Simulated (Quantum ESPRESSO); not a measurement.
# Magnetic state of RbMnF3 from several starts, part 3 of 3

Aim: find out which collinear order of RbMnF3 costs least.

Quantum ESPRESSO 7.5; PBE with U = 4 eV on Mn d (ortho-atomic projectors); plane waves with GBRV 1.5 PBE potentials, no spin-orbit coupling.

So far, absolute magnetization (μB): step 2 (run 1 (ferro +)) 5.01.

## Step 6: Run 5 (no spin polarisation)

pw.in

```
&CONTROL
  calculation = 'scf'
  prefix = 'pwscf'
  outdir = './tmp'
  pseudo_dir = './pseudo'
  disk_io = 'nowf'
/
&SYSTEM
  ibrav = 0
  celldm(1) = 8
  nat = 5
  ntyp = 3
  ecutwfc = 40
  ecutrho = 280
  nbnd = 32
  occupations = 'smearing'
  smearing = 'fd'
  degauss = 0.00367493
/
&ELECTRONS
  conv_thr = 1d-08
  electron_maxstep = 150
  mixing_beta = 0.3
/
ATOMIC_SPECIES
Rb     85.4678 rb_pbe_v1.uspp.F.UPF
Mn     54.9380 mn_pbe_v1.5.uspp.F.UPF
F      18.9984 f_pbe_v1.4.uspp.F.UPF
CELL_PARAMETERS alat
   0.9997766468386    0.0000000000000    0.0000000000000
   0.0000000000000    0.9997766468386    0.0000000000000
   0.0000000000000    0.0000000000000    0.9997766468386
ATOMIC_POSITIONS crystal
Rb      0.0000000000    0.0000000000    0.0000000000
Mn      0.5000000000    0.5000000000    0.5000000000
F       0.5000000000    0.0000000000    0.5000000000
F       0.5000000000    0.5000000000    0.0000000000
F       0.0000000000    0.5000000000    0.5000000000
K_POINTS automatic
6 6 6 0 0 0
HUBBARD {ortho-atomic}
U Mn-3d 4.0000
```

Command:

```console
OMP_NUM_THREADS=1 mpirun -n 4 pw.x -nk 4 -in pw.in > pw.out
```

Log:

```text
     [... lines left out ...]
Program PWSCF v.7.5 starts
     [... lines left out ...]
     number of atoms/cell      =            5
     [... lines left out ...]
     number of electrons       =        45.00
     number of Kohn-Sham states=           32
     kinetic-energy cutoff     =      40.0000  Ry
     charge density cutoff     =     280.0000  Ry
     scf convergence threshold =      1.0E-08
     [... lines left out ...]
     48 Sym. Ops., with inversion, found
     [... lines left out ...]
     number of k points=    20  Fermi-Dirac smearing, width (Ry)=  0.0037
     [... lines left out ...]
     iteration # 11     ecut=    40.00 Ry     beta= 0.30
     [... lines left out ...]
     Tr[ns(  2)] =   5.46694
     [... lines left out ...]
     the Fermi energy is     6.1350 ev
!    total energy              =    -410.29009628 Ry
     estimated scf accuracy    <          1.6E-09 Ry
     smearing contrib. (-TS)   =      -0.00439869 Ry
     [... lines left out ...]
     convergence has been achieved in  11 iterations
```

It took 5.5 s on 4 MPI ranks of Intel Xeon 6975P-C (Granite Rapids), shared host; peak memory 0.44 GiB; 21 s of CPU time.

Numbers from this step:

```yaml
smearing_term_ts: 0.05985 eV
final_state: non-magnetic (no spin polarisation)
```

## Step 7: An input with a fault

As a test, an input with a fault in it is run.

Edit pw.in of step 6 so:

```diff
@@ -9,3 +9,2 @@
   ibrav = 0
-  celldm(1) = 8
   nat = 5
@@ -14,3 +13,3 @@
   ecutrho = 280
-  nbnd = 32
+  nbnd = 34
   occupations = 'smearing'
@@ -18,2 +17,5 @@
   degauss = 0.00367493
+  starting_magnetization(1) = 0
+  starting_magnetization(2) = 0.3
+  starting_magnetization(3) = 0
 /
@@ -21,3 +23,3 @@
   conv_thr = 1d-08
-  electron_maxstep = 150
+  electron_maxstep = 60
   mixing_beta = 0.3
@@ -28,6 +30,6 @@
 F      18.9984 f_pbe_v1.4.uspp.F.UPF
-CELL_PARAMETERS alat
-   0.9997766468386    0.0000000000000    0.0000000000000
-   0.0000000000000    0.9997766468386    0.0000000000000
-   0.0000000000000    0.0000000000000    0.9997766468386
+CELL_PARAMETERS angstrom
+   4.2324721400    0.0000000000    0.0000000000
+   0.0000000000    4.2324721400    0.0000000000
+   0.0000000000    0.0000000000    4.2324721400
 ATOMIC_POSITIONS crystal
```

Log:

```text
[banner, memory and clock lines left out]
Program PWSCF v.7.5 starts

     Message from routine setup:
     using ibrav=0 with symmetry is DISCOURAGED, use correct ibrav instead

     bravais-lattice index     =            0
     lattice parameter (alat)  =       7.9982  a.u.
     unit-cell volume          =     511.6570 (a.u.)^3
     number of atoms/cell      =            5
     number of atomic types    =            3
     number of electrons       =        45.00
     number of Kohn-Sham states=           34
     kinetic-energy cutoff     =      40.0000  Ry
     charge density cutoff     =     280.0000  Ry
     scf convergence threshold =      1.0E-08
     mixing beta               =       0.3000
     number of iterations used =            8  plain     mixing
     Exchange-correlation=  SLA  PW   PBX  PBC
                           (   1   4   3   4   0   0   0)
     Hubbard projectors: ortho-atomic
     Hubbard parameters of DFT+U (Dudarev formulation) in eV:
     U(Mn-3d) =  4.0000

     Internal variables: lda_plus_u =T, lda_plus_u_kind = 0

     Internal variables: orbital_resolved =F, hub_pot_fix =F, apply_U = F

     [... lines left out ...]
     PseudoPot. # 1 for Rb read from file:
     rb_pbe_v1.uspp.F.UPF
     Pseudo is Ultrasoft + core correction, Zval =  9.0

     PseudoPot. # 2 for Mn read from file:
     mn_pbe_v1.5.uspp.F.UPF
     Pseudo is Ultrasoft + core correction, Zval = 15.0

     PseudoPot. # 3 for F  read from file:
     f_pbe_v1.4.uspp.F.UPF
     Pseudo is Ultrasoft, Zval =  7.0

     atomic species   valence    mass     pseudopotential
     Rb                9.00    85.46780     Rb( 1.00)
     Mn               15.00    54.93800     Mn( 1.00)
     F                 7.00    18.99840     F ( 1.00)

     48 Sym. Ops., with inversion, found

   Cartesian axes

     site n.     atom                  positions (alat units)
         1        Rb     tau(   1) = (   0.0000000   0.0000000   0.0000000  )
         2        Mn     tau(   2) = (   0.5000000   0.5000000   0.5000000  )
         3        F      tau(   3) = (   0.5000000   0.0000000   0.5000000  )
         4        F      tau(   4) = (   0.5000000   0.5000000   0.0000000  )
         5        F      tau(   5) = (   0.0000000   0.5000000   0.5000000  )

     number of k points=    20  Fermi-Dirac smearing, width (Ry)=  0.0037

     Dense  grid:    40483 G-vectors     FFT dimensions: (  45,  45,  45)

     Smooth grid:    17461 G-vectors     FFT dimensions: (  36,  36,  36)

     Check: negative core charge=   -0.000023

     Initial potential from superposition of free atoms

     starting charge      43.9944, renormalised to      45.0000

     negative rho (up, down):  7.422E-02 0.000E+00

     STARTING HUBBARD OCCUPATIONS:

     =================== HUBBARD OCCUPATIONS ===================
     ------------------------ ATOM    2 ------------------------
     Tr[ns(  2)] =   5.00000
     [... lines left out ...]
     Number of occupied Hubbard levels =    5.0000

     Atomic wfc used for Hubbard projectors are orthogonalized

     Starting wfcs are   35 randomized atomic wfcs

     Self-consistent Calculation

     iteration #  1     ecut=    40.00 Ry     beta= 0.30
     Davidson diagonalization with overlap
     ethr =  1.00E-02,  avg # of iterations =  3.8

     =================== HUBBARD OCCUPATIONS ===================
     ------------------------ ATOM    2 ------------------------
     Tr[ns(  2)] =   5.13362
     [... lines left out ...]
     Number of occupied Hubbard levels =    5.1336

     negative rho (up, down):  7.331E-02 0.000E+00

     total energy              =    -410.16462720 Ry
     estimated scf accuracy    <       0.63654194 Ry

     [... further iterations left out ...]

     iteration # 11     ecut=    40.00 Ry     beta= 0.30
     Davidson diagonalization with overlap
     ethr =  4.36E-11,  avg # of iterations =  3.0

     negative rho (up, down):  7.314E-02 0.000E+00

     End of self-consistent calculation

     =================== HUBBARD OCCUPATIONS ===================
     ------------------------ ATOM    2 ------------------------
     Tr[ns(  2)] =   5.46694
     [... lines left out ...]
     Number of occupied Hubbard levels =    5.4669
     [... lines left out ...]
     the Fermi energy is     6.1351 ev

!    total energy              =    -410.29009628 Ry
     estimated scf accuracy    <          1.9E-09 Ry
     smearing contrib. (-TS)   =      -0.00439867 Ry
     internal energy E=F+TS    =    -410.28569761 Ry

     The total energy is F=E-TS. E is the sum of the following terms:
     one-electron contribution =    -239.63720816 Ry
     hartree contribution      =     141.19487376 Ry
     xc contribution           =     -67.73528830 Ry
     ewald contribution        =    -244.26834454 Ry
     Hubbard energy            =       0.16026963 Ry

     convergence has been achieved in  11 iterations
```

Elapsed: 5.4 s, on 4 MPI ranks; peak memory 0.44 GiB; 21 s of CPU time.

Convergence was reached, yet the input spoils the result.

The fault in the input: starting_magnetization without nspin.

## Step 8: Energies of the orders

An order is kept where moments of 0.15 μB or more survive with the typed signs; meshes match where a doubled cell samples the same k points as the first cell.

Orders:

| start | final state | typed order kept | energy over the lowest (meV a seeded atom) | largest site moment (μB) | net moment (μB a cell of the first run) | mesh matched | CPU time (s) |
| --- | --- | --- | --- | --- | --- | --- | --- |
| ferro + | ferromagnetic | yes | 26.02 | 4.252 | 5 | yes | 38.74 |
| antiferro q=(0,0,1/2) +- | antiferromagnetic | yes | 16.46 | 4.245 | 0 | yes | 156.2 |
| antiferro q=(0,1/2,1/2) +- | antiferromagnetic | yes | 7.854 | 4.239 | 0 | yes | 203.2 |
| antiferro q=(1/2,1/2,1/2) +- | antiferromagnetic | yes | 0 | 4.233 | 0 | yes | 123 |
| no spin polarisation | non-magnetic | - | 4880 | 0 | 0 | yes | 20.9 |

## Step 9: Occupations of the corrected shells in the lowest state

Occupations of the Hubbard shells:

| block | type | shell | spin | electrons | occupation numbers |
| --- | --- | --- | --- | --- | --- |
| 3 | Mn1 | 3d | up | 4.982 | 0.994 0.994 0.998 0.998 0.998 |
| 3 | Mn1 | 3d | down | 0.216 | 0.023 0.023 0.023 0.074 0.074 |
| 4 | Mn2 | 3d | up | 0.216 | 0.023 0.023 0.023 0.074 0.074 |
| 4 | Mn2 | 3d | down | 4.982 | 0.994 0.994 0.998 0.998 0.998 |

## Step 10: Results

```yaml
lowest_state_found: antiferromagnetic (from antiferro q=(1/2,1/2,1/2) +-)
largest_site_moment: 4.23 μB
next_state_with_moments: antiferromagnetic, 7.85 meV a seeded atom higher
state_without_moments_under_the_same_u: 4880 meV a seeded atom higher
```

In words: Under a U the spinless run pays the Hubbard penalty of a partly filled shell, so its energy overstates what forming the moments gains. This is the lowest of 5 collinear or spinless starts, no proof of the ground state.

[Logs and program files are shortened in this print: banners, set-up blocks, solver, clock and traceback lines can be left out without a mark of their own.]

[Logs are printed without paths, hosts, clocks, repeated set-up lines and the standing remarks that a program may print on its own settings, such as how far it seeks lower states.]

[Hosts, paths, dates, database ids (printed as entryN), source tags and the programs' standing remarks are cut or masked in the printed files.]

[Where a cell is said to come from a database of computed structures, the database is the Materials Project.]
